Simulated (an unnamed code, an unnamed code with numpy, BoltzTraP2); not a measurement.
## CuCl: deformation potentials from strained cells

What does a small strain do to the gap and valleys of CuCl? The cell was relaxed beforehand at this level; its volume lies 13.0 % under that of the starting entry.

Calculated with the unnamed code; DFT PBEsol, scalar-relativistic, plane waves, PAW.

Report form: the programs' logs are mostly left out.

**1. The structure**

The structure is hexagonal, space group P6_3mc (No. 186). The conventional cell has a = 3.719 Å, b = 3.719 Å, c = 6.179 Å, α = 90.00°, β = 90.00°, γ = 120.00°. Nearest to Cu lie 4 Cl at 2.27 to 2.30 Å. Nearest to Cl lie 4 Cu at 2.27 to 2.30 Å. Farther neighbours and most contacts between anions are not listed.

**2. Tighter thresholds**

The runs that follow take small differences, which need a base closer to rest than an ordinary relaxation gives.

Input file input.yaml:

```yaml
crystal:
  lattice:
    - [3.7186026652, 0.0, 0.0]
    - [-1.8593013326, 3.2204043746, 0.0]
    - [0.0, 0.0, 6.1788920098]
  atoms:
    - { symbol: Cu, position: [0.3333333333, 0.6666666667, 0.0084485705] }
    - { symbol: Cu, position: [0.6666666667, 0.3333333333, 0.5084485705] }
    - { symbol: Cl, position: [0.3333333333, 0.6666666667, 0.3765514295] }
    - { symbol: Cl, position: [0.6666666667, 0.3333333333, 0.8765514295] }
kpoints:
  mp_grid: { grid: [12, 12, 6] }
hamiltonian:
  xc: pbesol
scf:
  occupations: { method: fixed }
output:
  forces: true
  stress: true
  eigenvalues: true
relax:
  adjacent_minimum: "off"
  f_tol: 0.001
  max_steps: 60
  cell: { stress_tol: 0.01 }
```

On the command line:

```bash
$ dft run input.yaml --threads 2 --pin off --max-ram 5120MiB --backend cpu --events-out ev --progress --plain --runs-dir out
```

Wall time 22 s (2 threads of Intel Xeon 6975P-C (Granite Rapids), shared host); peak memory 0.49 GiB; 44 s of CPU time.

Little changed from the start: no atom moved by 0.005 Å and no cell edge by 0.1 %.

Numbers from this step:

- free energy: -15300.6287 eV
- pressure: -6.24e-5 GPa
- energy per atom: -3825.1572 eV
- volume per atom: 18.49 Å³
- VBM k: 0, 0, 0
- CBM k: 0, 0, 0
- gap on the ground-state mesh: 0.5966 eV
- direct gap on the ground-state mesh: 0.5966 eV

**3. Effective masses**

Central differences along 13 directions give the curvature at each extremum. Two step lengths are used, which the caption names.

Input file input.yaml:

```yaml
crystal:
  lattice:
    - [3.7164885804, 0.0, 0.0]
    - [-1.8582442902, 3.2185735235, 0.0]
    - [0.0, 0.0, 6.1842805931]
  atoms:
    - { symbol: Cu, position: [0.3333333333, 0.6666666667, 0.0087431436] }
    - { symbol: Cu, position: [0.6666666667, 0.3333333333, 0.5087431436] }
    - { symbol: Cl, position: [0.3333333333, 0.6666666667, 0.3762568564] }
    - { symbol: Cl, position: [0.6666666667, 0.3333333333, 0.8762568564] }
kpoints:
  mp_grid: { grid: [12, 12, 6] }
hamiltonian:
  xc: pbesol
scf:
  occupations: { method: gaussian, width: 0.01 }
  n_extra_bands: 10
output:
  eigenvalues: true
  eigenstates:
    kpoints:
      - [0.0, 0.0, 0.0]
      - [0.00473198, -0.00236599, 0.0]
      - [0.0, 0.004098015, 0.0]
      - [0.0, 0.0, 0.007874071]
      - [0.003346015, 0.001224727, 0.0]
      - [0.003346015, -0.004570742, 0.0]
      - [0.003346015, -0.001673008, 0.005567809]
      - [0.003346015, -0.001673008, -0.005567809]
      [... 98 more points cut here ...]
checkpoint:
  read: start.run
  write: ck
  compress: false
  write_wavefunctions: false
  write_every: 100000
```

Wall time 7.6 s (2 threads); peak memory 0.47 GiB; 15 s of CPU time.

This step gave:

| Quantity | Value |
| --- | --- |
| gap | 0.5966 eV |
| least direct gap at the extrema | 0.5966 eV |

Principal masses from central differences at 0.008 and 0.03 1/Å; none where several bands meet, where no mass tensor could be fitted or where the gap at the point is too small for a parabola. Band extrema:

```csv
band,point,k1,k2,k3,valleys in the zone,degeneracy,E - E_VBM (eV),direct gap there (eV),m1 (m_e),m2 (m_e),m3 (m_e),DOS mass of one valley (m_e),conductivity mass (m_e),non-parabolicity (1/eV)
conduction,Γ,0,0,0,1,1,0.5966,0.5966,0.19,0.22,0.22,0.209,0.209,-
valence,Γ,0,0,0,1,2,0,0.5966,-,-,-,-,-,-
```

The refined gap is 0.597 eV, within a few meV of the value on the ground-state mesh.

**4. Strained cell: uniform, +0.5 %**

Uniform scaling of the cell gives the volume potentials and the stiffness against it.

The cell differs from the one that the last finished run ended in (a 3.716 → 3.735 Å, b 3.716 → 3.735 Å, c 6.184 → 6.215 Å).

Input file input.yaml:

```yaml
crystal:
  lattice:
    - [3.7350710233, 0.0, 0.0]
    - [-1.8675355116, 3.2346663911, 0.0]
    - [0.0, 0.0, 6.2152019961]
  atoms:
    - { symbol: Cu, position: [0.3333333333, 0.6666666667, 0.0087431436] }
    - { symbol: Cu, position: [0.6666666667, 0.3333333333, 0.5087431436] }
    - { symbol: Cl, position: [0.3333333333, 0.6666666667, 0.3762568564] }
    - { symbol: Cl, position: [0.6666666667, 0.3333333333, 0.8762568564] }
kpoints:
  mp_grid: { grid: [9, 9, 6] }
hamiltonian:
  xc: pbesol
scf:
  occupations: { method: gaussian, width: 0.01 }
  n_extra_bands: 8
output:
  forces: true
  stress: true
  eigenvalues: true
  eigenstates: { kpoints: [[0.0, 0.0, 0.0], [0.0, 0.0, 0.0]] }
  write_potential: true
  volumetric_format: npy
relax:
  adjacent_minimum: "off"
  f_tol: 0.002
  max_steps: 30
```

It took 5.5 s on 2 threads; peak memory 0.45 GiB; 11 s of CPU time.

No atom moved by 0.005 Å in the relaxation.

From the run's Fermi level; bands 1 to 26 are filled. Levels at the listed points:

```csv
k1,k2,k3,band 24 (eV),band 25 (eV),band 26 (eV),band 27 (eV),band 28 (eV),band 29 (eV)
0,0,0,-0.3426,-0.2825,-0.2825,0.2824,2.581,6.276
0,0,0,-0.3426,-0.2825,-0.2825,0.2824,2.581,6.276
```

The pressure is -0.90 GPa.

**5. Strained cell: uniform, -0.5 %**

The opposite sign, so that central differences cancel the even orders.

The cell differs from the one that the last finished run ended in (a 3.735 → 3.698 Å, b 3.735 → 3.698 Å, c 6.215 → 6.153 Å).

input.yaml: that of step 4 with these lines changed.

```diff
@@ -2,5 +2,5 @@
   lattice:
-    - [3.7350710233, 0.0, 0.0]
-    - [-1.8675355116, 3.2346663911, 0.0]
-    - [0.0, 0.0, 6.2152019961]
+    - [3.6979061375, 0.0, 0.0]
+    - [-1.8489530687, 3.2024806559, 0.0]
+    - [0.0, 0.0, 6.1533591901]
   atoms:
```

Wall time 5.2 s (2 threads); peak memory 0.45 GiB; 10 s of CPU time.

No atom moved by 0.005 Å in the relaxation.

From the run's Fermi level; bands 1 to 26 are filled. Levels at the listed points:

```csv
k1,k2,k3,band 24 (eV),band 25 (eV),band 26 (eV),band 27 (eV),band 28 (eV),band 29 (eV)
0,0,0,-0.3805,-0.3147,-0.3147,0.3146,2.6,6.227
0,0,0,-0.3805,-0.3147,-0.3147,0.3146,2.6,6.227
```

The pressure is 0.98 GPa.

**6. Strained cell: along x, +0.5 %**

A stretch along x gives the potentials and stresses for that axis.

The cell differs from the one that the last finished run ended in (a 3.698 → 3.735 Å, b 3.698 → 3.721 Å, c 6.153 → 6.184 Å).

input.yaml: that of step 5 with these lines changed.

```diff
@@ -2,5 +2,5 @@
   lattice:
-    - [3.6979061375, 0.0, 0.0]
-    - [-1.8489530687, 3.2024806559, 0.0]
-    - [0.0, 0.0, 6.1533591901]
+    - [3.7350710233, 0.0, 0.0]
+    - [-1.8675355116, 3.2185735235, 0.0]
+    - [0.0, 0.0, 6.1842805931]
   atoms:
```

It took 26 s on 2 threads; peak memory 0.53 GiB.

No atom moved by 0.005 Å in the relaxation.

From the run's Fermi level; bands 1 to 26 are filled. Levels at the listed points:

```csv
k1,k2,k3,band 24 (eV),band 25 (eV),band 26 (eV),band 27 (eV),band 28 (eV),band 29 (eV)
0,0,0,-0.3587,-0.2931,-0.2924,0.2924,2.569,6.283
0,0,0,-0.3587,-0.2931,-0.2924,0.2924,2.569,6.283
```

**7. Strained cell: along x, -0.5 %**

The same strain reversed: the difference of the two runs gives the linear term.

The cell differs from the one that the last finished run ended in (a 3.735 → 3.698 Å, b 3.721 → 3.712 Å, γ 120.1 → 119.9°).

input.yaml: that of step 6 with these lines changed.

```diff
@@ -2,4 +2,4 @@
   lattice:
-    - [3.7350710233, 0.0, 0.0]
-    - [-1.8675355116, 3.2185735235, 0.0]
+    - [3.6979061375, 0.0, 0.0]
+    - [-1.8489530687, 3.2185735235, 0.0]
     - [0.0, 0.0, 6.1842805931]
```

Elapsed: 15 s, on 2 threads; peak memory 0.53 GiB.

No atom moved by 0.005 Å in the relaxation.

From the run's Fermi level; bands 1 to 26 are filled. Levels at the listed points:

```csv
k1,k2,k3,band 24 (eV),band 25 (eV),band 26 (eV),band 27 (eV),band 28 (eV),band 29 (eV)
0,0,0,-0.364,-0.3046,-0.304,0.304,2.613,6.221
0,0,0,-0.364,-0.3046,-0.304,0.304,2.613,6.221
```

**8. Strained cell: along z, +0.5 %**

A stretch along z gives the potentials and stresses for that axis.

The cell differs from the one that the last finished run ended in (a 3.698 → 3.716 Å, c 6.184 → 6.215 Å; other edges change by under 0.2 %).

input.yaml: that of step 7 with these lines changed.

```diff
@@ -2,5 +2,5 @@
   lattice:
-    - [3.6979061375, 0.0, 0.0]
-    - [-1.8489530687, 3.2185735235, 0.0]
-    - [0.0, 0.0, 6.1842805931]
+    - [3.7164885804, 0.0, 0.0]
+    - [-1.8582442902, 3.2185735235, 0.0]
+    - [0.0, 0.0, 6.2152019961]
   atoms:
```

The job ended after 9.7 s (2 threads; peak memory 0.46 GiB).

From the run's Fermi level; bands 1 to 26 are filled. Levels at the listed points:

```csv
k1,k2,k3,band 24 (eV),band 25 (eV),band 26 (eV),band 27 (eV),band 28 (eV),band 29 (eV)
0,0,0,-0.3486,-0.2938,-0.2938,0.2936,2.625,6.216
0,0,0,-0.3486,-0.2938,-0.2938,0.2936,2.625,6.216
```

**9. Strained cell: along z, -0.5 %**

The cell differs from the one that the last finished run ended in (c 6.215 → 6.153 Å).

input.yaml: that of step 8 with these lines changed.

```diff
@@ -4,3 +4,3 @@
     - [-1.8582442902, 3.2185735235, 0.0]
-    - [0.0, 0.0, 6.2152019961]
+    - [0.0, 0.0, 6.1533591901]
   atoms:
```

The job ended after 9.7 s (2 threads; peak memory 0.46 GiB).

From the run's Fermi level; bands 1 to 26 are filled. Levels at the listed points:

```csv
k1,k2,k3,band 24 (eV),band 25 (eV),band 26 (eV),band 27 (eV),band 28 (eV),band 29 (eV)
0,0,0,-0.3749,-0.3033,-0.3033,0.3032,2.557,6.291
0,0,0,-0.3749,-0.3033,-0.3033,0.3032,2.557,6.291
```

**10. Deformation potentials**

Levels of different cells share no zero. Differences between bands need none; single edges are taken against the potential at the nuclei and a deep semicore band.

This step: DFT PBEsol, scalar-relativistic, plane waves, PAW (unnamed code with numpy post-processing).

Numbers from this step:

```
modulus for uniform scaling (Voigt)     : 62.5 GPa
conduction volume potential             : -5.703 eV, from the deepest semicore band
valence volume potential                : -3.554 eV, from the deepest semicore band
longitudinal constants                  : 73.7, 73.7, 95.5 GPa, along x, y and z of the run's Cartesian frame, ions relaxed
bulk modulus                            : 61.7 GPa
volume deformation potential of the gap : -2.149 eV, dE_gap/dlnV
```

Central differences at +-0.005; hydro per unit volume strain; mean over a degenerate set; potential at the nuclei: smooth potential under a Gaussian of 0.2 Å, mean over atoms; neither reference gives absolute potentials; axial rows are left out, since a level close to the edge can cross it under strain. Deformation, by row:

```csv
strain,band,point,kx (Å⁻¹),ky (Å⁻¹),kz (Å⁻¹),"dE/d(strain), from the electrostatic potential at the nuclei (eV)",the same from the deepest semicore band (eV),lowest branch less the mean (eV),highest branch less the mean (eV)
hydro,conduction,Γ,0,0,0,-5.97,-5.703,-,-
hydro,valence,Γ,0,0,0,-3.821,-3.554,0,0
```

One per cent more volume, by uniform scaling, moves the gap of 0.60 eV by -21 meV.

**11. Outcome**

```json
{
 "modulus for uniform scaling (Voigt)": "62.5 GPa",
 "conduction volume potential": "-5.703 eV, from the deepest semicore band",
 "valence volume potential": "-3.554 eV, from the deepest semicore band",
 "longitudinal constants": "73.7, 73.7, 95.5 GPa, along x, y and z of the run's Cartesian frame, ions relaxed",
 "bulk modulus": "61.7 GPa",
 "volume deformation potential of the gap": "-2.149 eV, dE_gap/dlnV"
}
```

In words: The gap changes by -2.15 eV per unit of uniform volume strain; no pressure coefficient is given, since the simple scheme used here fails for monoclinic and triclinic cells, for very soft cells and where levels near the edge can cross. Uniform shrinking of the cell opens the gap. Differences between bands need no reference. Shifts of a single edge depend on the reference, and neither one used here is absolute.

[Launcher and loader lines and one remark on files are left out of these logs.]

[Logs are printed without paths, hosts, clocks, repeated set-up lines and the standing remarks that a program may print on its own settings, such as how far it seeks lower states.]

[Hosts, paths, dates, database ids (printed as entryN), source tags and the programs' standing remarks are cut or masked in the printed files.]
